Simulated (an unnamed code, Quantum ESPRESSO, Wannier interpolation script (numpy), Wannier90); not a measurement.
## Spin Hall response of NaTiO2

Wanted: a Wannier model of NaTiO2 with spin–orbit coupling and its spin Hall conductivity.

Main program and level: unnamed code; PBE with U = 3 eV on Ti, plane waves, spinors with spin–orbit coupling; Wannier interpolation.

Most raw output is cut from this account.

**1. Set-up**

The structure is trigonal, space group R-3m (No. 166). Conventional cell: a = 3.013 Å, b = 3.013 Å, c = 16.197 Å, α = 90.00°, β = 90.00°, γ = 120.00°. Nearest to Na lie 6 O at 2.35 Å. Nearest to Ti lie 6 O at 2.07 Å. O has 3 Ti at 2.07 Å and 3 Na at 2.35 Å nearest. Farther neighbours and most contacts between anions are not listed.

The cell is taken from the Materials Project. The cell comes from a database of computed structures and need not be a phase that has been made.

**2. Self-consistent run**

Without spin–orbit coupling the anomalous Hall conductivity of a collinear magnet vanishes, so the run uses two-component states. It also sets the energy scale for the windows of the Wannier step. With the coupling on, the direction of the moments lowers the symmetry and decides which components may be finite. A path through the zone is solved too, as a test for the model.

Starting order: parallel moments, majority spin along (0.00, 0.00, 1.00).

File input.yaml:

```yaml
crystal:
  lattice:
    - [1.50659145, 0.8698309792, 5.3990454898]
    - [-1.50659145, 0.8698309792, 5.3990454898]
    - [0.0, -1.7396619585, 5.3990454898]
  atoms:
    - { symbol: Na, position: [0.0, 0.0, 0.0] }
    - { symbol: Ti, position: [0.5, 0.5, 0.5], spin: 1.0, spin_axis: [0.0, 0.0, 1.0] }
    - { symbol: O, position: [0.76380361, 0.76380361, 0.76380361] }
    - { symbol: O, position: [0.23619639, 0.23619639, 0.23619639] }
kpoints:
  mp_grid: { grid: [7, 7, 7] }
  band_path:
    path:
      - [0.0, 0.0, 0.0]
      - [0.5, 0.5, 0.5]
      - [0.8160294129, 0.1839705871, 0.5]
      - [0.5, -0.1839705871, 0.1839705871]
      - [0.5, 0.0, 0.0]
      - [0.0, 0.0, 0.0]
    npoints: 15
scf:
  occupations: { method: fermi_dirac, width: 0.05 }
  n_extra_bands: 13
  max_iter: 120
hamiltonian:
  xc: pbe
  pseudopotentials: { kind: nc_fr }
  hubbard: { sites: [{ species: Ti, l: d, u_eff: 3.0 }] }
magnetization:
  noncollinear: true
  spin_orbit: true
basis:
  ecutwfc: 840.0
output:
  write_bands: true
  eigenvalues: true
checkpoint:
  write: ck
```

Started as:

```console
$ dft run input.yaml --threads 4 --pin off --max-ram 9216MiB --backend cpu --events-out ev --progress --plain --runs-dir out
```

Run time: 81 s. Hardware: 4 threads of Arm Neoverse V1, shared host; peak memory 1.1 GiB.

Numbers from this step:

```yaml
fermi_energy: 11.63 eV
gap_the_smaller_of_mesh_and_path: 1.244 eV
magnetization: 0.009148 μB
```

Spin moment about the atom, smooth weight 0.5 Å wide by atom:

```tsv
atom	x (μB)	y (μB)	z (μB)	size
Na1	0.0000	0.0000	0.0000	0.0000
Ti2	0.0000	0.0000	0.0074	0.0074
O3	0.0000	0.0000	0.0010	0.0010
O4	0.0000	0.0000	0.0010	0.0010
```

The moments are lost.

The cutoff lies under the one recommended for these potentials, to save time; total energies need not be converged at it.

**3. Overlaps and projections**

Hall sums need up to millions of k-points, far too many to solve directly. Wannier functions carry the Hamiltonian from a coarse mesh to any point. States in the frozen window are kept exactly on the mesh, and the wide outer window gives the s and p orbitals states to project on.

Trial orbitals: Ti 4s, Ti 3d, O 2s and O 2p (28 spinor functions). The windows are counted from the Fermi energy of the run before: outer to 12.7 eV above it, frozen to 2.6 eV.

input.yaml, the sections that differ from step 2:

```yaml
kpoints:
  mp_grid: { grid: [7, 7, 7] }
checkpoint:
  read: ck
  post_process_only: true
output:
  wannier:
    kmesh: [4, 4, 4]
    projections:
      - { species: Ti, l: s, shell: 4 }
      - { species: Ti, l: d, shell: 3 }
      - { species: O, l: s, shell: 2 }
      - { species: O, l: p, shell: 2 }
    seedname: w
    disentanglement: { window: [-8.66, 24.34], frozen_window: [-8.66, 14.24] }
# crystal, scf, hamiltonian, magnetization, basis: as in step 2
```

It took 31 s on 4 threads; peak memory 0.82 GiB; 2 min of CPU time.

The run warns that some states missed the solver's threshold; the test on the path below shows whether that reached the model.

The run wrote the overlaps, projections and energies for the next step.

**4. Sums over the zone**

The spin Berry curvature peaks sharply where spin–orbit coupling splits states near the Fermi energy, so the sum is repeated on finer meshes, and a temperature smooths the occupation step.

A script picks the subspace from the projections, lowers the spread by a short descent, and takes spin and orbital operators from the orthonormalised projections. Pairs of states closer than 0.02 eV are damped in the spin and orbital sums (the key broadening serves the optics alone). Meshes are rounded to multiples of the Wannier mesh, and the results are averaged over the point group, which imposes its zeros and equalities. The tops of the windows are set anew from the energies on the Wannier mesh. Vectors are given as (σ_yz, σ_zx, σ_xy). The axis is that of the majority spin, which the programs print as a positive magnetization (up less down electrons); the magnetic moment of electrons points against their spin, so papers that count along it give the other sign.

File berry.in:

```
seed = w
model = projections
fermi_energy = 11.63668
temperature = 300
threads = 4
meshes = 24 24 24  56 56 56  80 80 80
reduce_mesh = true
outer_window = -8.66 23.55
frozen_window = -8.66 14.24
subspace_iterations = 15
spread_steps = 150
start = atomic
broadening = 0.05
bands_file = bands.tsv
path = 0 0 0  0.5 0.5 0.5  0.81602941 0.18397059 0.5  0.5 -0.18397059 0.18397059  0.5 -0 -0  0 0 0
check_window = 2.1
```

Started as:

```console
$ python berry.py berry.in
```

Wall time 41 s (4 threads); peak memory 0.24 GiB; 2.3 min of CPU time.

The model misses the run's bands near the Fermi energy by more than 50 meV r.m.s. or 400 meV, so its sums are not taken as properties.

This step gave:

```
least singular value of the projections            : 0.1723
miss along the path near the Fermi energy, r.m.s.  : 0.08347 eV
miss along the path near the Fermi energy, largest : 0.2450 eV
```

**5. What came out**

```json
{
 "Hall conductivities": "none obtained"
}
```

No Hall value is taken from this chain: the model missed its limits, as told above.

[Logs and program files are shortened in this print: banners, set-up blocks, solver, clock and traceback lines can be left out without a mark of their own.]

[Logs are printed without paths, hosts, clocks, repeated set-up lines and the standing remarks that a program may print on its own settings, such as how far it seeks lower states.]

[Hosts, paths, dates, database ids (printed as entryN), source tags and the programs' standing remarks are cut or masked in the printed files.]

[Where a cell is said to come from a database of computed structures, the database is the Materials Project.]

[Lattice constants of own cells that a recipe calls measured were typed without a cited source.]

[This study's Quantum ESPRESSO runs used version 7.5.]
